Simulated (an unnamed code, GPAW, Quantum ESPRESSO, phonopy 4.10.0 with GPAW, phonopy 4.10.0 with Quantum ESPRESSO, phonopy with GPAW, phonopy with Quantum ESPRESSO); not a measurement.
# Li2O (Fm-3m): converging finite-displacement phonons

Aim: how the phonons of Li2O (Fm-3m) from displaced cells move with one setting.

Method: DFT PBE, scalar-relativistic, plane waves, JTH PAW pseudopotentials (first level), in Quantum ESPRESSO 7.5.

Report form: the programs' logs are mostly left out.

## 1. The structure

Symmetry: Fm-3m, No. 225, cubic system. The conventional cell has a = 4.610 Å, b = 4.610 Å, c = 4.610 Å, α = 90.00°, β = 90.00°, γ = 90.00°. Li has 4 O at 2.00 Å nearest. O has 8 Li at 2.00 Å nearest. Farther neighbours and most contacts between anions are not listed.

Coordinates:

```cif
data_structure
_symmetry_space_group_name_H-M 'P 1'
_symmetry_Int_Tables_number 1
_cell_length_a 3.2598
_cell_length_b 3.2598
_cell_length_c 3.2598
_cell_angle_alpha 60.000
_cell_angle_beta 60.000
_cell_angle_gamma 60.000
_cell_volume 24.49
loop_
_atom_site_label
_atom_site_type_symbol
_atom_site_fract_x
_atom_site_fract_y
_atom_site_fract_z
_atom_site_occupancy
Li1 Li 0.75000 0.75000 0.75000 1
Li2 Li 0.25000 0.25000 0.25000 1
O3 O 0.00000 0.00000 0.00000 1
```

## 2. A probe with smearing

A cheap run with smearing and empty bands tells whether the crystal has a gap, which sets the smearing width and the k meshes later on.

This step: DFT PBE, scalar-relativistic, plane waves, PAW; PAW set soft_1 (unnamed code).

Contents of input.yaml:

```yaml
crystal:
  lattice:
    - [-2.305, 0.0, 2.305]
    - [0.0, 2.305, 2.305]
    - [-2.305, 2.305, 0.0]
  atoms:
    - { symbol: Li, position: [0.75, 0.75, 0.75] }
    - { symbol: Li, position: [0.25, 0.25, 0.25] }
    - { symbol: O, position: [0.0, 0.0, 0.0] }
kpoints:
  mp_grid: { grid: [6, 6, 6] }
hamiltonian:
  xc: pbe
  pseudopotentials: { kind: paw, paw: { folder: soft_1 } }
scf:
  occupations: { method: gaussian, width: 0.1 }
output:
  forces: true
  stress: true
  eigenvalues: true
```

Started as:

```sh
$ dft run input.yaml --threads 2 --pin off --max-ram 5120MiB --backend cpu --events-out ev --progress --plain --runs-dir out
```

Elapsed: 0.91 s, on 2 threads of Arm Neoverse V1, shared host; peak memory 0.24 GiB; 1.1 s of CPU time.

Numbers from this step:

| Item | Value |
| --- | --- |
| pressure | 0.7911 GPa |
| gap on the k-mesh | 5.005 eV |
| volume per atom | 8.164 Å³ |

A gap of 5.0 eV opens on this mesh, so the crystal is taken as an insulator; the start stands at 0.79 GPa.

## 3. The level's own cell, Quantum ESPRESSO PBE

A level has its own equilibrium cell, which is sought here; levels that aren't relaxed below take the first one's cell. Plane waves with JTH PAW potentials: the basis doesn't move with the atoms and converges with the cutoff.

This step: DFT PBE, scalar-relativistic, plane waves, JTH PAW pseudopotentials (Quantum ESPRESSO 7.5).

Contents of relax.py:

```python
import os
import numpy as np
from ase.io import read, write
from ase.calculators.espresso import Espresso, EspressoProfile
from ase.constraints import FixSymmetry
from ase.optimize import BFGS
from ase.filters import FrechetCellFilter

def calculator(label):
    return Espresso(profile=EspressoProfile(command='mpirun -n 2 pw.x -nk 2', pseudo_dir=os.path.abspath('pseudo')), directory=label,
                    pseudopotentials={'Li': 'Li.upf', 'O': 'O.upf'}, kpts=(8, 8, 8),
                    input_data=dict(ecutwfc=68.0, ecutrho=340.0, occupations='smearing', smearing='gaussian', degauss=0.002, conv_thr=1e-10,
                                    mixing_beta=0.7, electron_maxstep=200, tprnfor=True, tstress=True))

atoms = read('POSCAR')
atoms.set_constraint(FixSymmetry(atoms, symprec=1e-3))
atoms.calc = calculator('relax')
opt = BFGS(FrechetCellFilter(atoms), trajectory='relax.traj')
if not opt.run(fmax=0.002, steps=80):
    raise RuntimeError('relaxation not converged')
print('cell', atoms.cell.cellpar().round(4), 'volume per atom', round(atoms.get_volume() / len(atoms), 4))
```

Contents of POSCAR:

```
Li O 
 1.0000000000000000
    -2.3050000000000002    0.0000000000000000    2.3050000000000002
     0.0000000000000000    2.3050000000000002    2.3050000000000002
    -2.3050000000000002    2.3050000000000002    0.0000000000000000
 Li  O  
   2   1
Direct
  0.7500000000000000  0.7500000000000000  0.7500000000000000
  0.2500000000000000  0.2500000000000000  0.2500000000000000
 -0.0000000000000000  0.0000000000000000 -0.0000000000000000
```

Started as:

```sh
$ python relax.py
```

Step by step:

| step | energy less that of the first step (eV) | volume (Å³) |
| --- | --- | --- |
| 1 | 0.0000 | 24.49 |
| 2 | -0.0002 | 24.52 |
| 3 | -0.0022 | 24.90 |

| conventional cell, symmetrised | before | after | change |
| --- | --- | --- | --- |
| a (Å) | 4.610 | 4.635 | +0.6 % |
| b (Å) | 4.610 | 4.635 | +0.6 % |
| c (Å) | 4.610 | 4.635 | +0.6 % |
| volume (Å³/atom) | 8.16 | 8.30 | +1.7 % |

Final coordinates:

```
CELL_PARAMETERS angstrom
-2.31775 0.00000 2.31775
0.00000 2.31775 2.31775
-2.31775 2.31775 0.00000
ATOMIC_POSITIONS crystal
Li 0.75000 0.75000 0.75000
Li 0.25000 0.25000 0.25000
O 0.00000 0.00000 0.00000
```

Numbers from this step:

- volume per atom: 8.301 Å³

The cutoff is raised for this step, since the stress converges more slowly than the forces and a low one would shrink the cell.

## 4. Displaced cells, Quantum ESPRESSO PBE (own cell)

At the zone centre all cells move alike, so single atoms of the unit cell are moved, by 0.02 Å along the few directions that symmetry leaves unlike. A plane-wave run of another program serves as the yardstick of the series.

Contents of forces.py:

```python
import os
import numpy as np
from ase.io import read, write
from ase.calculators.espresso import Espresso, EspressoProfile
from glob import glob

def calculator(label):
    return Espresso(profile=EspressoProfile(command='mpirun -n 2 pw.x -nk 2', pseudo_dir=os.path.abspath('pseudo')), directory=label,
                    pseudopotentials={'Li': 'Li.upf', 'O': 'O.upf'}, kpts=(8, 8, 8),
                    input_data=dict(ecutwfc=50.0, ecutrho=250.0, occupations='smearing', smearing='gaussian', degauss=0.002, conv_thr=1e-10,
                                    mixing_beta=0.7, electron_maxstep=200, tprnfor=True, tstress=False))

forces = []
for name in sorted(glob('POSCAR-*')):
    atoms = read(name, format='vasp')
    atoms.calc = calculator(name.replace('POSCAR', 'disp'))
    forces.append(atoms.get_forces())
    print(name, 'energy', round(atoms.get_potential_energy(), 6), 'eV  largest force', round(float(abs(forces[-1]).max()), 5), 'eV/A', flush=True)
np.save('forces.npy', np.array(forces))
```

Contents of POSCAR:

```
Li O 
 1.0000000000000000
    -2.3177490999999999    0.0000000000000000    2.3177490999999999
     0.0000000000000000    2.3177490999999999    2.3177490999999999
    -2.3177490999999999    2.3177490999999999    0.0000000000000000
 Li  O  
   2   1
Direct
  0.7500000000000000  0.7500000000000000  0.7500000000000000
  0.2500000000000000  0.2500000000000000  0.2500000000000000
 -0.0000000000000000  0.0000000000000000 -0.0000000000000000
```

Contents of displace.py:

```python
import phonopy
from phonopy.interface.calculator import read_crystal_structure, write_supercells_with_displacements

cell, info = read_crystal_structure('POSCAR', interface_mode='vasp')
ph = phonopy.Phonopy(cell, supercell_matrix=[1, 1, 1], primitive_matrix='P')
ph.generate_displacements(distance=0.02)
write_supercells_with_displacements('vasp', ph.supercell, ph.supercells_with_displacements)
ph.save('phonopy_disp.yaml')
print(len(ph.supercells_with_displacements), 'displaced supercells of', len(ph.supercell), 'atoms')
```

Started as:

```sh
$ python displace.py
$ python forces.py
```

The largest force components lie between 0.067 and 0.072 eV/Å. The forces are taken at 50 Ry, well under the cutoff of the relaxation, so they carry a larger basis error.

## 5. From forces to phonons, Quantum ESPRESSO PBE (own cell)

Forces over shifts give the constants, symmetry fills in the rest, and the drift of the forces is removed so that the acoustic modes vanish at Γ.

Contents of phonons.py:

```python
import numpy as np
import phonopy

ph = phonopy.load('phonopy_disp.yaml', produce_fc=False, is_nac=False)
f = np.load('forces.npy')
ph.forces = f - f.mean(axis=1, keepdims=True)
ph.produce_force_constants()
ph.symmetrize_force_constants()
ph.run_qpoints([[0, 0, 0]])
print('THz', np.round(ph.qpoints.frequencies[0], 3))
ph.set_irreps([0, 0, 0], degeneracy_tolerance=0.05)
ph.show_irreps()
```

Started as:

```sh
$ python phonons.py
```

Worked out from the results:

```yaml
highest_optical_zone_centre_mode_no_lo_to_term: 522.1 cm⁻¹
lowest_optical_zone_centre_mode: 430.8 cm⁻¹
```

No LO-TO term; unit eigenvectors of the mass-weighted matrix. The modes at Γ (shares of kinetic energy by element, %):

| mode | frequency (cm⁻¹) | symmetry | Li % | O % |
| --- | --- | --- | --- | --- |
| 1 | 0.0 | T1u | 46 | 54 |
| 2 | 0.0 | T1u | 46 | 54 |
| 3 | 0.0 | T1u | 46 | 54 |
| 4 | 430.8 | T1u | 54 | 46 |
| 5 | 430.8 | T1u | 54 | 46 |
| 6 | 430.8 | T1u | 54 | 46 |
| 7 | 522.1 | T2g | 100 | 0 |
| 8 | 522.1 | T2g | 100 | 0 |
| 9 | 522.1 | T2g | 100 | 0 |

Displacements in mode 4 (430.8 cm⁻¹), the largest set to 1:
```
Li1  0.00 -1.00  0.83
Li2  0.00 -1.00  0.83
O3   0.00  0.87 -0.72
```

Displacements in mode 8 (522.1 cm⁻¹), the largest set to 1:
```
Li1  0.00 -1.00  0.00
Li2  0.00  1.00  0.00
O3   0.00  0.00  0.00
```

The lowest optical mode at Γ lies at 431 cm⁻¹.

## 6. Displaced cells, basis dzp

Each added shell lets the density follow the moving atom better, at a higher cost. Atomic orbitals (dzp) on a grid make a smaller and less complete basis than plane waves.

This step: DFT PBE, scalar-relativistic, numerical atomic orbitals (dzp), GPAW PAW setups (GPAW 26.7.0).

Contents of forces.py:

```python
import os
import numpy as np
from ase.io import read, write
from gpaw import GPAW, FermiDirac
from glob import glob
from ase.parallel import parprint, world

def calculator(label):
    return GPAW(mode='lcao', basis='dzp', h=0.14, xc='PBE', kpts={'size': (8, 8, 8), 'gamma': True},
                occupations=FermiDirac(0.01), convergence={'density': 1e-7}, maxiter=200, txt=label + '.txt')

forces = []
for name in sorted(glob('POSCAR-*')):
    atoms = read(name, format='vasp')
    atoms.calc = calculator(name.replace('POSCAR', 'disp'))
    forces.append(atoms.get_forces())
    parprint(name, 'energy', round(atoms.get_potential_energy(), 6), 'eV  largest force', round(float(abs(forces[-1]).max()), 5), 'eV/A', flush=True)
if world.rank == 0:
    np.save('forces.npy', np.array(forces))
```

POSCAR is that of step 4.

displace.py is that of step 4.

Started as:

```sh
$ python displace.py
$ mpirun -n 2 gpaw python forces.py
```

The run was cut off at its time limit.

The time allotted to this level ran out, so this level gives no phonons.

## 7. Displaced cells, basis sz(dzp)

Atomic orbitals (sz(dzp)) on a grid make a smaller and less complete basis than plane waves.

This step: DFT PBE, scalar-relativistic, numerical atomic orbitals (sz(dzp)), GPAW PAW setups (GPAW 26.7.0).

Edit forces.py of step 6 so:

```diff
@@ -8,3 +8,3 @@
 def calculator(label):
-    return GPAW(mode='lcao', basis='dzp', h=0.14, xc='PBE', kpts={'size': (8, 8, 8), 'gamma': True},
+    return GPAW(mode='lcao', basis='sz(dzp)', h=0.14, xc='PBE', kpts={'size': (8, 8, 8), 'gamma': True},
                 occupations=FermiDirac(0.01), convergence={'density': 1e-7}, maxiter=200, txt=label + '.txt')
```

POSCAR is that of step 6.

displace.py is that of step 6.

The largest force components lie between 0.062 and 0.095 eV/Å. The forces don't sum to zero: up to 0.020 eV/Å is left over, a ripple of the grid that the frequencies inherit.

## 8. From forces to phonons, basis sz(dzp)

phonons.py is that of step 5.

Started as:

```sh
$ python phonons.py
```

The highest optical mode goes from 522 cm⁻¹ in the first run to 643 cm⁻¹ in the same cell.

## 9. The two compared: Quantum ESPRESSO PBE JTH PAW 50 (own cell) and GPAW PBE sz(dzp)

Both runs label their modes, so like is set beside like.

Numbers from this step:

```
root-mean-square difference : 85.29 cm⁻¹
largest difference          : 120.5 cm⁻¹
```

Optical modes, paired by symmetry label. Frequencies side by side, by row:

| q (reciprocal lattice) | mode | Quantum ESPRESSO PBE JTH PAW 50 (own cell) (cm⁻¹) | GPAW PBE sz(dzp) (cm⁻¹) |
| --- | --- | --- | --- |
| 0 0 0 | 4 | 430.8 | 434.7 |
| 0 0 0 | 5 | 430.8 | 434.7 |
| 0 0 0 | 6 | 430.8 | 434.7 |
| 0 0 0 | 7 | 522.1 | 642.6 |
| 0 0 0 | 8 | 522.1 | 642.6 |
| 0 0 0 | 9 | 522.1 | 642.6 |

The largest difference on the solved modes is 120.5 cm⁻¹, 23 % of the first level's highest frequency, on a mode that goes from 522 to 643 cm⁻¹.

## 10. Displaced cells, basis szp(dzp)

Atomic orbitals (szp(dzp)) on a grid make a smaller and less complete basis than plane waves.

This step: DFT PBE, scalar-relativistic, numerical atomic orbitals (szp(dzp)), GPAW PAW setups (GPAW 26.7.0).

Edit forces.py of step 7 so:

```diff
@@ -8,3 +8,3 @@
 def calculator(label):
-    return GPAW(mode='lcao', basis='sz(dzp)', h=0.14, xc='PBE', kpts={'size': (8, 8, 8), 'gamma': True},
+    return GPAW(mode='lcao', basis='szp(dzp)', h=0.14, xc='PBE', kpts={'size': (8, 8, 8), 'gamma': True},
                 occupations=FermiDirac(0.01), convergence={'density': 1e-7}, maxiter=200, txt=label + '.txt')
```

POSCAR is that of step 7.

displace.py is that of step 7.

Started as:

```sh
$ python displace.py
$ mpirun -n 2 gpaw python forces.py
```

The largest force components lie between 0.075 and 0.082 eV/Å. The forces don't sum to zero: up to 0.020 eV/Å is left over, a ripple of the grid that the frequencies inherit.

## 11. Force constants by phonopy, basis szp(dzp)

phonons.py is that of step 8.

Started as:

```sh
$ python phonons.py
```

The highest optical mode goes from 522 cm⁻¹ in the first run to 565 cm⁻¹ in the same cell.

## 12. Side by side: Quantum ESPRESSO PBE JTH PAW 50 (own cell) and GPAW PBE szp(dzp)

Worked out from the results:

```yaml
root_mean_square_difference: 42.57 cm⁻¹
largest_difference: 42.59 cm⁻¹
```

Optical modes, paired by symmetry label. Frequencies side by side, by row:

| q (reciprocal lattice) | mode | Quantum ESPRESSO PBE JTH PAW 50 (own cell) (cm⁻¹) | GPAW PBE szp(dzp) (cm⁻¹) |
| --- | --- | --- | --- |
| 0 0 0 | 4 | 430.8 | 473.3 |
| 0 0 0 | 5 | 430.8 | 473.3 |
| 0 0 0 | 6 | 430.8 | 473.3 |
| 0 0 0 | 7 | 522.1 | 564.7 |
| 0 0 0 | 8 | 522.1 | 564.7 |
| 0 0 0 | 9 | 522.1 | 564.7 |

The largest difference on the solved modes is 42.6 cm⁻¹, 8.2 % of the first level's highest frequency, on a mode that goes from 522 to 565 cm⁻¹.

## 13. Forces on displaced atoms, basis dz(dzp)

Atomic orbitals (dz(dzp)) on a grid make a smaller and less complete basis than plane waves.

This step: DFT PBE, scalar-relativistic, numerical atomic orbitals (dz(dzp)), GPAW PAW setups (GPAW 26.7.0).

Edit forces.py of step 10 so:

```diff
@@ -8,3 +8,3 @@
 def calculator(label):
-    return GPAW(mode='lcao', basis='szp(dzp)', h=0.14, xc='PBE', kpts={'size': (8, 8, 8), 'gamma': True},
+    return GPAW(mode='lcao', basis='dz(dzp)', h=0.14, xc='PBE', kpts={'size': (8, 8, 8), 'gamma': True},
                 occupations=FermiDirac(0.01), convergence={'density': 1e-7}, maxiter=200, txt=label + '.txt')
```

POSCAR is that of step 10.

displace.py is that of step 10.

Started as:

```sh
$ python displace.py
$ mpirun -n 2 gpaw python forces.py
```

The largest force components lie between 0.069 and 0.089 eV/Å. The forces don't sum to zero: up to 0.018 eV/Å is left over, a ripple of the grid that the frequencies inherit.

## 14. From forces to phonons, basis dz(dzp)

phonons.py is that of step 11.

Started as:

```sh
$ python phonons.py
```

The highest optical mode goes from 522 cm⁻¹ in the first run to 607 cm⁻¹ in the same cell.

## 15. The two compared: Quantum ESPRESSO PBE JTH PAW 50 (own cell) and GPAW PBE dz(dzp)

Numbers from this step:

```yaml
root_mean_square_difference: 61.96 cm⁻¹
largest_difference: 84.45 cm⁻¹
```

Optical modes, paired by symmetry label. Frequencies side by side, by row:

| q (reciprocal lattice) | mode | Quantum ESPRESSO PBE JTH PAW 50 (own cell) (cm⁻¹) | GPAW PBE dz(dzp) (cm⁻¹) |
| --- | --- | --- | --- |
| 0 0 0 | 4 | 430.8 | 454.1 |
| 0 0 0 | 5 | 430.8 | 454.1 |
| 0 0 0 | 6 | 430.8 | 454.1 |
| 0 0 0 | 7 | 522.1 | 606.5 |
| 0 0 0 | 8 | 522.1 | 606.5 |
| 0 0 0 | 9 | 522.1 | 606.5 |

The largest difference on the solved modes is 84.5 cm⁻¹, 16 % of the first level's highest frequency, on a mode that goes from 522 to 607 cm⁻¹.

## 16. The ladder

Results are set side by side.

Optical modes at the zone centre, no LO-TO term. Levels:

| level | volume (Å³/atom) | highest (cm⁻¹) | median (cm⁻¹) | lowest optical (cm⁻¹) | imaginary modes |
| --- | --- | --- | --- | --- | --- |
| Quantum ESPRESSO PBE JTH PAW 50 (own cell) | 8.301 | 522.1 | 476.4 | 430.8 | 0 |
| GPAW PBE sz(dzp) | 8.301 | 642.6 | 538.7 | 434.7 | 0 |
| GPAW PBE szp(dzp) | 8.301 | 564.7 | 519 | 473.3 | 0 |
| GPAW PBE dz(dzp) | 8.301 | 606.5 | 530.3 | 454.1 | 0 |

The highest mode spans 522.1 to 642.6 cm⁻¹ over the rows.

## 17. Summary of results

```
space group after relaxation                                                : Fm-3m
highest and lowest optical mode, Quantum ESPRESSO PBE JTH PAW 50 (own cell) : 522 and 431 cm⁻¹
highest and lowest optical mode, GPAW PBE sz(dzp)                           : 643 and 435 cm⁻¹
highest and lowest optical mode, GPAW PBE szp(dzp)                          : 565 and 473 cm⁻¹
highest and lowest optical mode, GPAW PBE dz(dzp)                           : 606 and 454 cm⁻¹
highest optical zone-centre mode (no LO-TO term) (first level)              : 522.1 cm⁻¹
```

What this shows: No other member holds the modes within 5 cm⁻¹ of GPAW PBE sz(dzp); the nearest moves one by 36.1 cm⁻¹, so the series doesn't show convergence. Against the plane-wave reference GPAW PBE sz(dzp) misses by 16 % of its highest frequency (root mean square), an offset that the series doesn't resolve (program, basis, potentials); GPAW PBE szp(dzp) comes nearer, at 8.2 %. With Quantum ESPRESSO PBE the optical modes of Li2O at the zone centre run from 431 to 522 cm⁻¹, so it is stable at Γ. Without the LO-TO term the highest polar mode is the transverse one. No row of the table has an imaginary mode at the zone centre; other wavevectors were not solved. All members share one cell. These are harmonic frequencies at zero temperature: anharmonic shifts and linewidths and thermal expansion are left out.

[Host names and launcher messages were left out of these logs when they were recorded.]

[Logs are printed without paths, hosts, clocks, repeated set-up lines and the standing remarks that a program may print on its own settings, such as how far it seeks lower states.]

[Hosts, paths, dates, database ids (printed as entryN), source tags and the programs' standing remarks are cut or masked in the printed files.]
